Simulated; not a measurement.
## GaN (F-43m): P_N, q = +1

Aim: the structure, spin and electronic states of P_N in GaN (F-43m) with charge +1. The model is a cell of 54 host atoms with 1 N taken out and 1 P put in.

Program: an electronic-structure code. Level of theory: plane-wave PAW DFT, r2SCAN; relaxation and single points of a defect supercell at fixed charge in a uniform background. Results are calculated unless marked as measured.

## 1. The starting structure

The cell holds 54 atoms: 27 Ga, 26 N and 1 P. Cell: a = 9.542 Å, b = 9.542 Å, c = 9.542 Å, α = 60.0°, β = 60.0°, γ = 60.0°. It derives from GaN (space group F-43m). Nearest the centre at fractional (0.417, 0.417, 0.417): P28 at 0.00 Å, Ga29 at 1.95 Å, Ga45 at 1.95 Å, Ga33 at 1.95 Å, Ga27 at 1.95 Å, N46 at 3.18 Å, N34 at 3.18 Å, N16 at 3.18 Å. The cell carries charge +1.

As a file:

```xyz
54
Lattice="0.0000 6.7473 6.7473 6.7473 0.0000 6.7473 6.7473 6.7473 0.0000" Properties=species:S:1:pos:R:3 pbc="T T T"
Ga    0.0000    0.0000    0.0000
N     1.1245    1.1245    1.1245
Ga    2.2491    2.2491    0.0000
N     3.3736    3.3736    1.1245
Ga    4.4982    4.4982    0.0000
N     5.6227    5.6227    1.1245
Ga    2.2491    0.0000    2.2491
N     3.3736    1.1245    3.3736
Ga    4.4982    2.2491    2.2491
N     5.6227    3.3736    3.3736
Ga    6.7473    4.4982    2.2491
N     7.8718    5.6227    3.3736
Ga    4.4982    0.0000    4.4982
N     5.6227    1.1245    5.6227
Ga    6.7473    2.2491    4.4982
N     7.8718    3.3736    5.6227
Ga    8.9964    4.4982    4.4982
N    10.1209    5.6227    5.6227
Ga    0.0000    2.2491    2.2491
N     1.1245    3.3736    3.3736
Ga    2.2491    4.4982    2.2491
N     3.3736    5.6227    3.3736
Ga    4.4982    6.7473    2.2491
N     5.6227    7.8718    3.3736
Ga    2.2491    2.2491    4.4982
N     3.3736    3.3736    5.6227
Ga    4.4982    4.4982    4.4982
P     5.6227    5.6227    5.6227
Ga    6.7473    6.7473    4.4982
N     7.8718    7.8718    5.6227
Ga    4.4982    2.2491    6.7473
N     5.6227    3.3736    7.8718
Ga    6.7473    4.4982    6.7473
N     7.8718    5.6227    7.8718
Ga    8.9964    6.7473    6.7473
N    10.1209    7.8718    7.8718
Ga    0.0000    4.4982    4.4982
N     1.1245    5.6227    5.6227
Ga    2.2491    6.7473    4.4982
N     3.3736    7.8718    5.6227
Ga    4.4982    8.9964    4.4982
N     5.6227   10.1209    5.6227
Ga    2.2491    4.4982    6.7473
N     3.3736    5.6227    7.8718
Ga    4.4982    6.7473    6.7473
N     5.6227    7.8718    7.8718
Ga    6.7473    8.9964    6.7473
N     7.8718   10.1209    7.8718
Ga    4.4982    4.4982    8.9964
N     5.6227    5.6227   10.1209
Ga    6.7473    6.7473    8.9964
N     7.8718    7.8718   10.1209
Ga    8.9964    8.9964    8.9964
N    10.1209   10.1209   10.1209
```

Screening for the image-charge correction: ε∞ = 6.00, ε0 = 10.56, computed on the host (DFPT, PBEsol, on the r2SCAN cell), and a cell off the functional's own equilibrium shifts the ionic part.

The cell's shortest repeat is 9.5 Å.

Spin is on, and the cell's moment is fixed at 1 μB.

## 2. Geometry, r2SCAN

Random displacements of about 0.05 Å break the site symmetry at the start, so that the relaxation can reach a distorted minimum if there is one. Forces are taken on a 2×2×2 shifted mesh. The cell holds 1 electron fewer than the neutral one, with a uniform background that keeps it neutral on the whole. The electron count is odd, so at least one spin is unpaired; this run locks the moment at 1 μB.

The input, qp1_M1.relax/input.yaml:

```yaml
crystal:
  lattice:
    - [0.0, 2.24909694, 2.24909694]
    - [2.24909694, 0.0, 2.24909694]
    - [2.24909694, 2.24909694, 0.0]
  atoms:
    - { symbol: Ga, position: [0.0, 0.0, 0.0] }
    - { symbol: "N", position: [0.25, 0.25, 0.25] }
  supercell: [3, 3, 3]
  defects: [{ substitution: { at: 27, symbol: P } }]
total_charge: 1
basis:
  ecutwfc: 500
  xc_grid: 2
hamiltonian:
  xc: r2scan
  pseudopotentials: { kind: paw, paw: { folder: soft_1 } }
kpoints:
  mp_grid: { grid: [2, 2, 2], shift: [0.5, 0.5, 0.5] }
magnetization:
  spin_polarized: true
  initial_magnetization: 1
  spin_locking: { lock_magnetization: hard }
scf:
  occupations: { method: fixed }
  max_iter: 100
output:
  forces: true
  charged_corrections: { epsilon: 6.0, static_epsilon: 10.56 }
relax:
  f_tol: 0.02
  max_steps: 80
  random_displacement: { amplitude: 0.05, seed: 8316 }
checkpoint:
  write: "../qp1_M1.relax.run"
  compress: false
  write_wavefunctions: true
  write_every: 100000
```

Started as:

```bash
$ dft run input.yaml --threads 4 --pin off --max-ram 7536MiB --backend cpu --events-out ev --progress --plain --runs-dir out
```

Numbers of over 12 decimals in the logs are rounded to 6 here.

The log of the run:

```text
[... repeated set-up lines and file paths are left out, and long positions are rounded to six places ...]
Warning: This run holds its total moment fixed (magnetization.spin_locking.lock_magnetization: hard) and mixes its density by anderson or broyden (scf.mixing.algorithm, typed or taken by auto). [...]
Engine: dft, aarch64-unknown-linux-gnu
Pseudopotentials: kind: paw
Pseudopotential: Ga, paw, valence charge 13, recommended cutoff 500 eV (meta_gga), soft_1/Ga.paw
Pseudopotential: N, paw, valence charge 5, recommended cutoff 500 eV (meta_gga), soft_1/N.paw
Pseudopotential: P, paw, valence charge 5, recommended cutoff 500 eV (meta_gga), soft_1/P.paw
Functional definition: r2SCAN
  parameter k0 = 0.174
  parameter k1 = 0.065
  parameter a1 = 4.9479
  exchange = r2scan_x(k0 = k0, k1 = k1, a1 = a1)
  correlation = r2scan_c
Crystal: 54 atoms, lattice volume = 614.353 Å³
Basis set: ecut = 500 eV, 15593 PW (Γ), exchange–correlation on 144×144×144 points (8 copies of the dense FFT grid, shifted against one another)
Bands: 297, of which v1, the nominal top of the filled ones, is band 243 counted from 1 (242 counted from 0)
Symmetry: 1 space group operations
k-points: 4 of 8 (time reversal used)
Non-local potential: Ga, projectors of the file, l = 0: 2, l = 1: 2, l = 2: 3, l = 3: 1
Non-local potential: N, projectors of the file, l = 0: 2, l = 1: 2, l = 2: 1
Non-local potential: P, projectors of the file, l = 0: 2, l = 1: 2, l = 2: 1
PAW form: soft (Blöchl's): semilocal exchange-correlation on the pseudo side does not see the compensation charge
PAW frozen core: Ga, regenerated for the run's functional (the file was generated under x = pbe(κ = 0.804, μ = 0.219515), c = pbe(β = 0.066725))
PAW frozen core: N, regenerated for the run's functional (the file was generated under x = pbe(κ = 0.804, μ = 0.219515), c = pbe(β = 0.066725))
PAW frozen core: P, regenerated for the run's functional (the file was generated under x = pbe(κ = 0.804, μ = 0.219515), c = pbe(β = 0.066725))
PAW one-centre angular grid: Ga, 590 points (default); XC on 160 Gauss nodes
PAW one-centre angular grid: N, 302 points (default); XC on 160 Gauss nodes
PAW one-centre angular grid: P, 302 points (default); XC on 160 Gauss nodes
Initial density: superposition of atomic densities (chi_scale 0.1, normalization cell, long waves kept (reshape's long-wave potential 0.19 eV rms))
Starting moments: Σ|m| = 1 μB on 54 of 54 sites
Initial wavefunctions: pseudopotential atomic-orbital guess
Functional: x = r2scan, c = r2scan; τ floored in thin density (d = 2e-4 eV/Å³)
SCF iter   1: F=—  HF=-113153.789992 eV  |F-HF|=—  |Δ(HF+E_count)|=         —  Δρ=5.96e-2 (↑5.90e-2 ↓5.96e-2)  dr2=6.67e1  dr2_τ=1.78e0  dr2_m=2.87e-2  M=1.000 μB ∫|m|=1.026 μB  β_m=1.20  ethr=3.10e-3  ⟨swp⟩=5.0  Hψ=6930  notcnv=0  defer=400
preconditioner: auto → Resta (q_TF=auto, 2.623 Å⁻¹)  ε∞=4.4  [insulator: Δε(μ)=0.029 eV  Ē_g=17.941 eV  n_scr=168 (ndim 8)  ℏωp=33.0 eV  f_vac=0.000  ε∞_Penn≈4.4]
spin=Collinear: Resta preconditioning applied to the charge; magnetization (m = ρ↑ − ρ↓) channel mixes plain (no charge-response kernel on spin).
SCF iter   2: F=—  HF=-113142.353131 eV  |F-HF|=—  |Δ(HF+E_count)|=    1.14e1  Δρ=3.83e-2 (↑3.83e-2 ↓3.76e-2)  dr2=2.50e1  dr2_τ=9.16e-2  dr2_m=1.23e-3  M=1.000 μB ∫|m|=1.199 μB  β_m=1.20  ethr=3.10e-3  ⟨swp⟩=2.0  Hψ=4146  notcnv=0  defer=399  κ⁻¹=1.0e0(r=1)
SCF iter   3: F=—  HF=-113139.853807 eV  |F-HF|=—  |Δ(HF+E_count)|=    2.50e0  Δρ=1.69e-2 (↑1.63e-2 ↓1.69e-2)  dr2=4.08e0  dr2_τ=2.17e-2  dr2_m=2.00e-3  M=1.000 μB ∫|m|=1.270 μB  β_m=1.20  ethr=3.10e-3  ⟨swp⟩=2.2  Hψ=3940  notcnv=0  defer=411  κ⁻¹=7.8e-2(r=2)
SCF iter   4: F=—  HF=-113139.612971 eV  |F-HF|=—  |Δ(HF+E_count)|=   2.41e-1  Δρ=8.68e-3 (↑8.68e-3 ↓8.48e-3)  dr2=1.10e0  dr2_τ=1.03e-2  dr2_m=8.72e-4  M=1.000 μB ∫|m|=1.235 μB  β_m=1.20  ethr=8.41e-4  ⟨swp⟩=2.0  Hψ=2618  notcnv=0  defer=415  κ⁻¹=1.2e-2(r=3)
SCF iter   5: F=—  HF=-113139.552860 eV  |F-HF|=—  |Δ(HF+E_count)|=   6.01e-2  Δρ=2.58e-3 (↑2.58e-3 ↓2.39e-3)  dr2=1.12e-1  dr2_τ=6.48e-4  dr2_m=6.71e-4  M=1.000 μB ∫|m|=1.210 μB  β_m=1.20  ethr=2.27e-4  ⟨swp⟩=2.4  Hψ=3730  notcnv=0  defer=420  κ⁻¹=4.4e-4(r=4)
SCF iter   6: F=—  HF=-113139.592728 eV  |F-HF|=—  |Δ(HF+E_count)|=   3.99e-2  Δρ=1.70e-3 (↑1.34e-3 ↓1.70e-3)  dr2=3.12e-2  dr2_τ=1.65e-4  dr2_m=5.51e-4  M=1.000 μB ∫|m|=1.222 μB  β_m=1.20  ethr=2.31e-5  ⟨swp⟩=3.0  Hψ=3737  notcnv=0  defer=420  κ⁻¹=3.1e-4(r=5)
SCF iter   7: F=—  HF=-113139.608504 eV  |F-HF|=—  |Δ(HF+E_count)|=   1.58e-2  Δρ=8.40e-4 (↑8.40e-4 ↓7.63e-4)  dr2=7.82e-3  dr2_τ=4.07e-5  dr2_m=8.65e-5  M=1.000 μB ∫|m|=1.225 μB  β_m=1.20  ethr=6.44e-6  ⟨swp⟩=2.8  Hψ=3731  notcnv=0  defer=420  κ⁻¹=8.0e-5(r=6)
SCF iter   8: F=—  HF=-113139.610405 eV  |F-HF|=—  |Δ(HF+E_count)|=   1.90e-3  Δρ=3.68e-4 (↑3.13e-4 ↓3.68e-4)  dr2=1.38e-3  dr2_τ=1.42e-5  dr2_m=2.86e-5  M=1.000 μB ∫|m|=1.220 μB  β_m=1.20  ethr=1.61e-6  ⟨swp⟩=2.0  Hψ=3230  notcnv=0  defer=419  κ⁻¹=2.3e-5(r=7)
SCF iter   9: F=—  HF=-113139.610550 eV  |F-HF|=—  |Δ(HF+E_count)|=   1.45e-4  Δρ=1.36e-4 (↑1.36e-4 ↓1.24e-4)  dr2=2.06e-4  dr2_τ=2.44e-6  dr2_m=2.94e-6  M=1.000 μB ∫|m|=1.222 μB  β_m=1.20  ethr=2.85e-7  ⟨swp⟩=2.0  Hψ=3522  notcnv=0  defer=420  κ⁻¹=5.9e-6(r=8)
SCF iter  10: F=—  HF=-113139.610663 eV  |F-HF|=—  |Δ(HF+E_count)|=   1.13e-4  Δρ=6.85e-5 (↑6.85e-5 ↓5.37e-5)  dr2=3.28e-5  dr2_τ=4.89e-7  dr2_m=1.27e-6  M=1.000 μB ∫|m|=1.222 μB  β_m=1.20  ethr=4.25e-8  ⟨swp⟩=2.0  Hψ=3879  notcnv=0  defer=420  κ⁻¹=2.2e-6(r=8)
SCF iter  11: F=—  HF=-113139.610733 eV  |F-HF|=—  |Δ(HF+E_count)|=   7.00e-5  Δρ=3.24e-5 (↑3.08e-5 ↓3.24e-5)  dr2=7.92e-6  dr2_τ=1.14e-7  dr2_m=9.56e-8  M=1.000 μB ∫|m|=1.222 μB  β_m=1.20  ethr=2.06e-9  ⟨swp⟩=4.0  Hψ=7869  notcnv=0  κ⁻¹=2.7e-6(r=8)
SCF iter  12: F=-113139.610760 eV  HF=-113139.610755 eV  |F-HF|=5.19e-6  |Δ(HF+E_count)|=   2.20e-5  Δρ=1.70e-5 (↑1.70e-5 ↓1.70e-5)  dr2=2.79e-6  dr2_τ=2.67e-8  dr2_m=4.69e-8  M=1.000 μB ∫|m|=1.222 μB  ethr=1.63e-9  ⟨swp⟩=3.0  Hψ=6288  notcnv=0
SCF 1 converged in 12 iterations: F = -113139.610760 eV  dr2 = 2.79e-6
  greatest PAW one-centre occupation: 0.994 electrons in one spin orbital (limit 2), on the Ga atom at site 50 (counted from 0), in its partial waves of l = 2
relax step   1: F+E_penalty+E_count = -113139.61076030 eV  Δ(F+E_penalty+E_count) = +0.000e0 eV  max|allowed force component| = 5.319e0 eV/Å  Δτ_max = 0.0000 Å  (12 SCF iters, dr2 threshold 1.00e-5 eV, accepted)
[... the SCF cycles and remarks between the steps are left out from here to the last step ...]
[...]
SCF iter   3: F=—  HF=-113143.661985 eV  |F-HF|=—  |Δ(HF+E_count)|=   4.40e-5  Δρ=4.63e-5 (↑4.55e-5 ↓4.63e-5)  dr2=1.81e-5  dr2_τ=7.49e-8  dr2_m=1.25e-8  M=1.000 μB ∫|m|=1.174 μB  β_m=1.20  ethr=1.50e-8  ⟨swp⟩=2.0  Hψ=3707  notcnv=0  defer=398  κ⁻¹=1.8e-1(r=2)
SCF iter   4: F=—  HF=-113143.661986 eV  |F-HF|=—  |Δ(HF+E_count)|=   9.29e-7  Δρ=1.01e-5 (↑1.01e-5 ↓9.90e-6)  dr2=2.12e-6  dr2_τ=1.21e-8  dr2_m=7.68e-9  M=1.000 μB ∫|m|=1.174 μB  β_m=1.20  ethr=3.73e-9  ⟨swp⟩=2.0  Hψ=3710  notcnv=0  defer=398  κ⁻¹=6.5e-3(r=3)
SCF iter   5: F=—  HF=-113143.661987 eV  |F-HF|=—  |Δ(HF+E_count)|=   1.04e-6  Δρ=5.25e-6 (↑5.13e-6 ↓5.25e-6)  dr2=6.99e-7  dr2_τ=2.45e-9  dr2_m=3.69e-9  M=1.000 μB ∫|m|=1.174 μB  β_m=1.20  ethr=4.37e-10  ⟨swp⟩=2.0  Hψ=3710  notcnv=0  defer=398  κ⁻¹=1.4e-3(r=4)
SCF iter   6: F=—  HF=-113143.661987 eV  |F-HF|=—  |Δ(HF+E_count)|=   2.84e-7  Δρ=3.20e-6 (↑2.90e-6 ↓3.20e-6)  dr2=2.30e-7  dr2_τ=8.15e-10  dr2_m=1.27e-9  M=1.000 μB ∫|m|=1.174 μB  β_m=1.20  ethr=1.44e-10  ⟨swp⟩=2.0  Hψ=3710  notcnv=0  defer=398  κ⁻¹=5.9e-4(r=5)
SCF iter   7: F=—  HF=-113143.661987 eV  |F-HF|=—  |Δ(HF+E_count)|=   9.26e-9  Δρ=1.35e-6 (↑1.35e-6 ↓1.10e-6)  dr2=3.30e-8  dr2_τ=1.90e-10  dr2_m=1.26e-9  M=1.000 μB ∫|m|=1.174 μB  β_m=1.20  ethr=2.06e-11  ⟨swp⟩=4.0  Hψ=6783  notcnv=0  κ⁻¹=1.7e-4(r=6)
SCF iter   8: F=—  HF=-113143.661987 eV  |F-HF|=—  |Δ(HF+E_count)|=   3.04e-9  Δρ=8.60e-7 (↑5.11e-7 ↓8.60e-7)  dr2=1.02e-8  dr2_τ=6.57e-11  dr2_m=6.84e-10  M=1.000 μB ∫|m|=1.174 μB  β_m=1.20  ethr=6.81e-12  ⟨swp⟩=3.0  Hψ=6080  notcnv=0  κ⁻¹=5.8e-5(r=7)
SCF iter   9: F=-113143.661987 eV  HF=-113143.661987 eV  |F-HF|=1.75e-9  |Δ(HF+E_count)|=   6.07e-9  Δρ=6.55e-7 (↑4.01e-7 ↓6.55e-7)  dr2=6.99e-9  dr2_τ=2.59e-11  dr2_m=1.89e-10  M=1.000 μB ∫|m|=1.174 μB  ethr=2.10e-12  ⟨swp⟩=3.0  Hψ=6080  notcnv=0
SCF 6 converged in 9 iterations: F = -113143.661987 eV  dr2 = 6.99e-9
relax step   6: F+E_penalty+E_count = -113143.66198697 eV  Δ(F+E_penalty+E_count) = -1.935e-4 eV  max|allowed force component| = 7.969e-3 eV/Å  Δτ_max = 0.0017 Å  (9 SCF iters, accepted)
NSCF: frozen V_eff on 4 k-points
the band table was solved once a step of the walk had ended and its energy, with any forces and stress, was formed, with the checks that follow a solve (9257 applications of the Hamiltonian). They found nothing against the state; [...]
iter 1 solved again at ethr=1.43e-12 eV; its pass at ethr=3.10e-3 eV (dr2=6.94e-9 eV) is discarded
SCF iter   1: F=—  HF=-113143.661987 eV  |F-HF|=—  |Δ(HF+E_count)|=         —  Δρ=6.55e-7 (↑4.01e-7 ↓6.55e-7)  dr2=6.99e-9  dr2_τ=2.59e-11  dr2_m=1.90e-10  M=1.000 μB ∫|m|=1.174 μB  β_m=1.20  ethr=1.43e-12  ⟨swp⟩=2.0  Hψ=8421  notcnv=0
SCF iter   2: F=-113143.661987 eV  HF=-113143.661987 eV  |F-HF|=8.73e-10  |Δ(HF+E_count)|=   2.40e-9  Δρ=4.87e-7 (↑3.54e-7 ↓4.87e-7)  dr2=4.55e-9  dr2_τ=1.33e-11  dr2_m=4.90e-11  M=1.000 μB ∫|m|=1.174 μB  ethr=1.43e-12  ⟨swp⟩=3.0  Hψ=4437  notcnv=0
SCF 7 converged in 2 iterations: F = -113143.661987 eV  dr2 = 4.55e-9
NSCF: frozen V_eff on 4 k-points
the band table was solved once a step of the walk had ended and its energy, with any forces and stress, was formed, with the checks that follow a solve (7103 applications of the Hamiltonian). They found nothing against the state; [...]
SCF converged after 2 iterations
Stability not checked: this state was not tested for a lower state beside it, because the mixer in use, unlike msr1, does not test its closes by its own steps (another_mixer; see scf.mixing.algorithm and scf.lower_state_search)
Magnetization: 1.0000 μB (243.0000 up, 242.0000 down)
Absolute magnetization: 1.1757 μB (∫|ρ↑−ρ↓|, with the PAW one-centre terms)
Spin contamination: 0.0023 ħ² per cell (⟨S²⟩ above its minimum at these occupations)
Per-site moments (μB) at R_I (Å): [(3.96217145054476e-5, 0.802863), (0.00883388, 0.800785), (0.00242271, 0.792485), [... 51 left out ...]
Free energy (F): -113143.661987 eV
Harris-Foulkes:  -113143.661987 eV  (|F-HF|=8.73e-10)
Internal energy: -113143.661987 eV  (E = F + TS)
E sigma→0 (E₀):  -113143.661987 eV
Fermi energy:    9.897694 (↑ 9.701166, ↓ 9.897694) eV
--- Per-component energies (eV) ---
  E_band       = -333.263428
  E_kinetic    = 6438.569432
  E_local      = -38268.482084  (includes V_loc(G=0)·N_el)
  E_nonlocal   = -1436.930220
  E_hartree    = 24335.777128
  E_xc         = -3136.101958
  E_vxc        = -3760.839582  (∫ρ·V_xc dr)
  E_paw        = -58247.441618  (= ΣΔE_a)
  E_vpaw       = -12181.225412  (= ΣTr[D̂ρ^β])
  E_aug_tail   = 0.000526  (compensation charges beyond the density's cutoff)
  E_vtau       = 204.089775  (kinetic-family band-sum trace: ∫τ·v_τ [+ j·A + Jᵃ·Aᵃ] dr)
  E_ewald      = -42810.560902
  E_core_change = -18.492291  (= ΣΔE_core)
  E_smearing   = -0.000000  (= −TS)
  E_closure    = -0.000000  (closes the sum)
  E_deformation_potential = 18.304546  (in the stress; not in F)
  Σ components = -113143.661987   (vs F -113143.661987, Δ=0.00e0)
--- Forces (eV/Å), atoms counted from 1 ---
  atom   1  Ga     0.00167679     0.00141160     0.00306560
  atom   2  N     -0.00190416    -0.00035614    -0.00004962
  [... 9 atoms left out ...]
  atom  12  N     -0.00042135    -0.00059424    -0.00003573
  [... 3 atoms left out ...]
  atom  16  N     -0.00022596     0.00199847     0.00082742
  [... 10 atoms left out ...]
  atom  27  Ga     0.00253644    -0.00097300     0.00228894
  atom  28  P      0.00305535     0.00362686    -0.00402446
  atom  29  Ga    -0.00678642    -0.00488976     0.00377244
  atom  30  N      0.00376323     0.00058362    -0.00412629
  [... 2 atoms left out ...]
  atom  33  Ga    -0.00650034    -0.00070695    -0.00699743
  atom  34  N      0.00047499     0.00126991     0.00330813
  [... 10 atoms left out ...]
  atom  45  Ga     0.00438984    -0.00095388     0.00097756
  atom  46  N     -0.00614172     0.00084011     0.00022004
  [... 8 atoms left out ...]
  max |Σ_I F_I| component: 4.76e-3 eV/Å
--- Charged-cell corrections in eV (Makov–Payne, q = +1.000 e, ε = 10.560) ---
  F (periodic)     = -113143.661987  (uncorrected; the corrections below are reported, never added to it)
  E_corr1          = +0.231646  (monopole, q²α_M/2εL)
  F Makov-Payne    = -113143.430341  (F + E_corr1; no measured alignment; for a localised charge, not one spread in a band: unchecked)
  no potential alignment in this run, which stands beside a crystal: run the host's input off dft write-host-input, and read the two finished runs by dft place-levels (neither reads a slab, a wire or a sheet, whose cell leaves a vacuum)
--- Band table (eV; the first three rows and the last of 8) ---
  k-point 0 ↑: bands = ["-7.1852", "-6.7214", "-6.5752", "-6.5677", [... 289 left out ...] "19.0586", "19.1041", "19.3909", "19.9841"]
  k-point 1 ↑: bands = ["-7.0055", "-6.8512", "-6.6898", "-6.6429", [... 289 left out ...] "18.7296", "18.8496", "19.1163", "19.4700"]
  [... further k-points left out ...]
--- Relaxed structure (6 steps of the walk, 6 accepted, 0 SCFs on fresh bases) ---
  F+E_penalty+E_count = -113143.66198697 eV   max|allowed force component| = 7.969e-3 eV/Å
  atoms:
    - { symbol: Ga, position: [0.000573, -0.000904, -0.000158] }
    - { symbol: N, position: [0.084212, 0.082795, 0.083124] }
    [... 9 atoms left out ...]
    - { symbol: N, position: [0.079495, 0.416905, 0.753276] }
    [... 3 atoms left out ...]
    - { symbol: N, position: [0.078577, 0.753521, 0.417577] }
    [... 10 atoms left out ...]
    - { symbol: Ga, position: [0.323726, 0.322171, 0.323167] }
    - { symbol: P, position: [0.417400, 0.416111, 0.415698] }
    - { symbol: Ga, position: [0.324231, 0.322479, 0.700066] }
    - { symbol: N, position: [0.418418, 0.416913, 0.754402] }
    [... 2 atoms left out ...]
    - { symbol: Ga, position: [0.323229, 0.698739, 0.324317] }
    - { symbol: N, position: [0.418196, 0.753997, 0.417585] }
    [... 10 atoms left out ...]
    - { symbol: Ga, position: [0.700226, 0.321564, 0.324448] }
    - { symbol: N, position: [0.755413, 0.416720, 0.417609] }
    [... 8 atoms left out ...]
```

The job ended after 16 min (4 threads of Arm Neoverse V1, shared host; peak memory 6.1 GiB; 61 min of CPU time).

Relaxation path:

```csv
step,energy less that of the first step (eV),largest force component (eV/Å)
1,0.0000,5.3189
2,-3.5287,1.2512
3,-4.0422,0.2271
4,-4.0435,0.1781
5,-4.0510,0.0294
6,-4.0512,0.0080
```

The atoms that moved most (Å, from the sites as typed, ahead of the random displacement, the mean shift of all atoms taken out):

```csv
atom,dx,dy,dz,length
Ga29,0.154,0.156,-0.137,0.259
Ga33,0.158,-0.137,0.146,0.255
Ga45,-0.137,0.159,0.145,0.255
Ga27,-0.142,-0.141,-0.142,0.245
N26,-0.037,-0.037,0.007,0.052
N10,0.006,-0.037,-0.036,0.052
N22,-0.037,0.006,-0.036,0.052
N34,0.035,0.009,0.035,0.051
```

The largest force component ends at 0.0080 eV/Å, within the tolerance of 0.02 eV/Å. The energy fell by 4.05 eV, counted from the randomly displaced start.

Neighbours of P28 at the end:

```csv
atom,distance (Å)
Ga27,2.183
Ga33,2.202
Ga45,2.204
Ga29,2.216
N44,3.215
N32,3.215
N26,3.220
N12,3.223
N24,3.225
N10,3.225
N22,3.226
N16,3.226
N40,3.228
N34,3.237
N46,3.237
N30,3.241
```

(Part 1 of 2 ends here.)

[Logs are printed without paths, hosts, clocks, repeated set-up lines and the standing remarks that a program may print on its own settings, such as how far it seeks lower states.]

[Hosts, paths, dates, database ids (printed as entryN), source tags and the programs' standing remarks are cut or masked in the printed files.]

[A defect's name tells the site on which it was built; relaxed atoms can leave that site.]

[For some hosts the program warned that the k-mesh of the response run may be too coarse for force constants and the static dielectric constant; such warnings are not shown here.]
